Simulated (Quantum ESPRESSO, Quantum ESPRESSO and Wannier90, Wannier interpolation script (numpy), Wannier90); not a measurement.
**Strain and the Hall conductivities of Al2Au**

How sensitive is the Hall response of Al2Au to the lattice?

Program: Quantum ESPRESSO and Wannier90. Level of theory: PBE, plane waves, spinors with spin–orbit coupling; Wannier interpolation. Results are calculated unless marked as measured.

Most raw output is cut from this account.

### Step 1. Starting point

Symmetry: Fm-3m, No. 225, cubic system. The conventional cell has a = 6.000 Å, b = 6.000 Å, c = 6.000 Å, α = 90.00°, β = 90.00°, γ = 90.00°. Nearest to Al lie 4 Au at 2.60 Å. Au has 8 Al at 2.60 Å nearest. Farther neighbours are not listed.

Coordinates:

```cif
data_structure
_symmetry_space_group_name_H-M 'Fm-3m'
_symmetry_Int_Tables_number 225
_cell_length_a 6.0000
_cell_length_b 6.0000
_cell_length_c 6.0000
_cell_angle_alpha 90.000
_cell_angle_beta 90.000
_cell_angle_gamma 90.000
_cell_volume 216.00
loop_
_atom_site_label
_atom_site_type_symbol
_atom_site_symmetry_multiplicity
_atom_site_Wyckoff_symbol
_atom_site_fract_x
_atom_site_fract_y
_atom_site_fract_z
_atom_site_occupancy
Al1 Al 8 c 0.25000 0.75000 0.75000 1
Au1 Au 4 a 0.00000 0.00000 0.00000 1
```

The cell is taken from the Crystallography Open Database. 

### Step 2. The state with spin–orbit coupling, Quantum ESPRESSO

Without spin–orbit coupling the spin Hall conductivity of a non-magnetic crystal vanishes, so the run uses two-component states. It also sets the energy scale for the windows of the Wannier step.

scf.in reads:

```
&control
  calculation = 'scf', prefix = 'w', outdir = './tmp', pseudo_dir = './pseudo'
/
&system
  ibrav = 0, nat = 3, ntyp = 2
  ecutwfc = 65
  occupations = 'smearing', smearing = 'fd', degauss = 0.003675
  nbnd = 45
  noncolin = .true., lspinorb = .true.
/
&electrons
  conv_thr = 1e-09, mixing_beta = 0.4, mixing_mode = 'plain', electron_maxstep = 100
/
CELL_PARAMETERS angstrom
 0.00000000 3.00000000 3.00000000
 3.00000000 0.00000000 3.00000000
 3.00000000 3.00000000 0.00000000
ATOMIC_SPECIES
 Al 1.0 Al.upf
 Au 1.0 Au.upf
ATOMIC_POSITIONS crystal
 Al 0.25000000 0.25000000 0.25000000
 Al 0.75000000 0.75000000 0.75000000
 Au 0.00000000 0.00000000 0.00000000
K_POINTS automatic
 6 6 6 0 0 0
```

The run is started by

```bash
> OMP_NUM_THREADS=1 mpirun -n 4 pw.x -nk 4 -in scf.in > scf.out
```

Elapsed: 29 s, on 4 MPI ranks of Arm Neoverse V1, shared host.

This step gave:

| Item | Value |
| --- | --- |
| Fermi energy | 11.31 eV |

The run, held to time reversal, converged; its Fermi energy lies at 11.31 eV on this program's zero.

### Step 3. States on the Wannier mesh

This interface needs every point of a uniform mesh, without symmetry, and many empty states for the outer window.

nscf.in reads:

```
&control
  calculation = 'nscf', prefix = 'w', outdir = './tmp', pseudo_dir = './pseudo', verbosity = 'low'
/
&system
  ibrav = 0, nat = 3, ntyp = 2
  ecutwfc = 65
  occupations = 'smearing', smearing = 'fd', degauss = 0.003675
  nbnd = 78
  noncolin = .true., lspinorb = .true.
  nosym = .true., noinv = .true.
/
&electrons
  conv_thr = 1e-09, mixing_beta = 0.4, mixing_mode = 'plain', electron_maxstep = 100, diago_full_acc = .true.
/
CELL_PARAMETERS angstrom
 0.00000000 3.00000000 3.00000000
 3.00000000 0.00000000 3.00000000
 3.00000000 3.00000000 0.00000000
ATOMIC_SPECIES
 Al 1.0 Al.upf
 Au 1.0 Au.upf
ATOMIC_POSITIONS crystal
 Al 0.25000000 0.25000000 0.25000000
 Al 0.75000000 0.75000000 0.75000000
 Au 0.00000000 0.00000000 0.00000000
K_POINTS crystal
64
 0.0000000000 0.0000000000 0.0000000000 0.01562500
 0.0000000000 0.0000000000 0.2500000000 0.01562500
 0.0000000000 0.0000000000 0.5000000000 0.01562500
 ... (the rest of the uniform mesh)
```

The run is started by

```bash
> OMP_NUM_THREADS=1 mpirun -n 4 pw.x -nk 4 -in nscf.in > nscf.out
```

It took 3.8 min on 4 MPI ranks.

### Step 4. The interface to Wannier90

Overlaps between neighbouring points give spreads and the position operator; the spin matrices serve the spin current.

pw2wan.in reads:

```
&inputpp
  outdir = './tmp', prefix = 'w', seedname = 'w'
  write_mmn = .true., write_amn = .true., write_spn = .true., spn_formatted = .true.
/
```

The run is started by

```bash
> OMP_NUM_THREADS=1 mpirun -n 4 pw2wannier90.x -in pw2wan.in > pw2wannier90.out
```

Wall time 39 s (4 MPI ranks); 2.6 min of CPU time.

### Step 5. Wannier90

The subspace is chosen for smoothness across the zone with the frozen states kept; with no localisation steps the functions are the projections of the trial orbitals on that subspace.

w.win reads:

```
num_wann = 34
num_bands = 70
exclude_bands = 1-8
dis_win_max = 38.72
dis_froz_max = 14.31
dis_num_iter = 100
dis_conv_tol = 1e-7
dis_mix_ratio = 0.8
num_iter = 0
conv_tol = 1e-6
conv_window = 4
num_print_cycles = 50
guiding_centres = true
spinors = true
spn_formatted = true
write_u_matrices = true
begin projections
f=0.250000,0.250000,0.250000:s;p
f=0.750000,0.750000,0.750000:s;p
f=0.000000,0.000000,0.000000:s;p;d
end projections
begin unit_cell_cart
ang
 0.00000000 3.00000000 3.00000000
 3.00000000 0.00000000 3.00000000
 3.00000000 3.00000000 0.00000000
end unit_cell_cart
begin atoms_frac
Al 0.25000000 0.25000000 0.25000000
Al 0.75000000 0.75000000 0.75000000
Au 0.00000000 0.00000000 0.00000000
end atoms_frac
mp_grid = 4 4 4
begin kpoints
 0.0000000000 0.0000000000 0.0000000000
 0.0000000000 0.0000000000 0.2500000000
 0.0000000000 0.0000000000 0.5000000000
 ... (the rest of the uniform mesh)
end kpoints
```

The run is started by

```bash
> OMP_NUM_THREADS=1 mpirun -n 4 wannier90.x w > wannier90.out
```

Wannier90's subspace iteration was stopped at its cap, which is common practice; the check of the interpolation is the first test of the model.

Read from the output:

* gauge-invariant spread: 32.49 Å²
* diagonal spread: 0.02800 Å²
* off-diagonal spread: 32.82 Å²
* total spread: 65.33 Å²

Interpolated by postw90 (geninterp) along a path through the zone, the model misses the run's bands near the Fermi energy by 74 meV r.m.s. (234 meV at most).

### Step 6. Sums over the zone

The spin Berry curvature peaks sharply where spin–orbit coupling splits states near the Fermi energy, so the sum is repeated on finer meshes, and a temperature smooths the occupation step.

A script takes Wannier90's subspace and gauge as they are, with no iterations of its own, and reads the exact spin matrices. Pairs of states closer than 0.02 eV are damped in the spin and orbital sums (the key broadening serves the optics alone). Meshes are rounded to multiples of the Wannier mesh, and the results are averaged over the point group, which imposes its zeros and equalities. The key l_leaves_out drops the listed p shells from the orbital operator. 

berry.in reads:

```
seed = w
model = wannier90
reduce_mesh = true
fermi_energy = 11.30742
temperature = 300
threads = 4
electrons = 17
meshes = 24 24 24  48 48 48  72 72 72
outer_window = 0.53 38.72
frozen_window = 0.53 14.31
l_leaves_out = 6  # p shells of the metals
broadening = 0.1
```

The run is started by

```bash
> python berry.py berry.in
```

Run time: 28 s. Hardware: 4 threads; peak memory 0.38 GiB.

The model misses the run's bands near the Fermi energy by more than 50 meV r.m.s. or 400 meV, so its sums are not taken as properties.

Numbers from this step:

| Quantity | Value |
| --- | --- |
| least singular value of the projections | 0.1994 |
| miss along the path near the Fermi energy, r.m.s. | 0.0741 eV |
| miss along the path near the Fermi energy, largest | 0.2337 eV |

### Step 7. SCF on spinors, Quantum ESPRESSO

The cell is changed (volume strain -0.060, counted from the unstrained cell), and the chain is run anew.

The cell differs from the one that the last finished run ended in (a 4.243 → 4.156 Å, b 4.243 → 4.156 Å, c 4.243 → 4.156 Å).

scf.in: that of step 2 with these lines changed.

```diff
@@ -14,5 +14,5 @@
 CELL_PARAMETERS angstrom
- 0.00000000 3.00000000 3.00000000
- 3.00000000 0.00000000 3.00000000
- 3.00000000 3.00000000 0.00000000
+ 0.00000000 2.93875833 2.93875833
+ 2.93875833 0.00000000 2.93875833
+ 2.93875833 2.93875833 0.00000000
 ATOMIC_SPECIES
```

The run is started by

```bash
> OMP_NUM_THREADS=1 mpirun -n 4 pw.x -nk 4 -in scf.in > scf.out
```

It took 31 s on 4 MPI ranks; 2 min of CPU time.

Numbers from this step:

```
Fermi energy : 12.28 eV
```

The run, held to time reversal, converged; its Fermi energy lies at 12.28 eV on this program's zero.

### Step 8. Wannier90

Wannier90 is run for this member, with no localisation steps.

w.win: that of step 5 with these lines changed.

```diff
@@ -3,4 +3,4 @@
 exclude_bands = 1-8
-dis_win_max = 38.72
-dis_froz_max = 14.31
+dis_win_max = 40.93
+dis_froz_max = 15.28
 dis_num_iter = 100
@@ -23,5 +23,5 @@
 ang
- 0.00000000 3.00000000 3.00000000
- 3.00000000 0.00000000 3.00000000
- 3.00000000 3.00000000 0.00000000
+ 0.00000000 2.93875833 2.93875833
+ 2.93875833 0.00000000 2.93875833
+ 2.93875833 2.93875833 0.00000000
 end unit_cell_cart
```

The run is started by

```bash
> OMP_NUM_THREADS=1 mpirun -n 4 wannier90.x w > wannier90.out
```

Wannier90's subspace iteration was stopped at its cap, which is common practice; the check of the interpolation is the first test of the model.

Read from the output:

* gauge-invariant spread: 31.63 Å²
* diagonal spread: 0.02713 Å²
* off-diagonal spread: 32.81 Å²
* total spread: 64.47 Å²

Interpolated by postw90 (geninterp) along a path through the zone, the model misses the run's bands near the Fermi energy by 79 meV r.m.s. (250 meV at most).

### Step 9. Sums over the zone

The same sums are made on Wannier90's model.

berry.in reads:

```
seed = w
model = wannier90
reduce_mesh = true
fermi_energy = 12.28408
temperature = 300
threads = 4
electrons = 17
meshes = 24 24 24  48 48 48  76 76 76
outer_window = 1.02 40.93
frozen_window = 1.02 15.28
l_leaves_out = 6  # p shells of the metals
broadening = 0.1
```

The run is started by

```bash
> python berry.py berry.in
```

Wall time 29 s (4 threads); peak memory 0.38 GiB; 1.8 min of CPU time.

The model misses the run's bands near the Fermi energy by more than 50 meV r.m.s. or 400 meV, so its sums are not taken as properties.

Read from the output:

| Quantity | Value |
| --- | --- |
| least singular value of the projections | 0.1852 |
| miss along the path near the Fermi energy, r.m.s. | 0.0794 eV |
| miss along the path near the Fermi energy, largest | 0.2496 eV |

### Step 10. What came out

```
comparison : none obtained
```

**Reading.** Fewer than two runs gave values that stand (unstrained: the model missed its limits, volume strain -0.060: the model missed its limits, volume strain -0.020: the model missed its limits, volume strain +0.040: the model missed its limits and volume strain +0.080: the model missed its limits), so the series gives no comparison.

[Logs and program files are shortened in this print: banners, set-up blocks, solver, clock and traceback lines can be left out without a mark of their own.]

[Logs are printed without paths, hosts, clocks, repeated set-up lines and the standing remarks that a program may print on its own settings, such as how far it seeks lower states.]

[Hosts, paths, dates, database ids (printed as entryN), source tags and the programs' standing remarks are cut or masked in the printed files.]

[Where a cell is said to come from a database of computed structures, the database is the Materials Project.]

[Lattice constants of own cells that a recipe calls measured were typed without a cited source.]

[This study's Quantum ESPRESSO runs used version 7.5.]
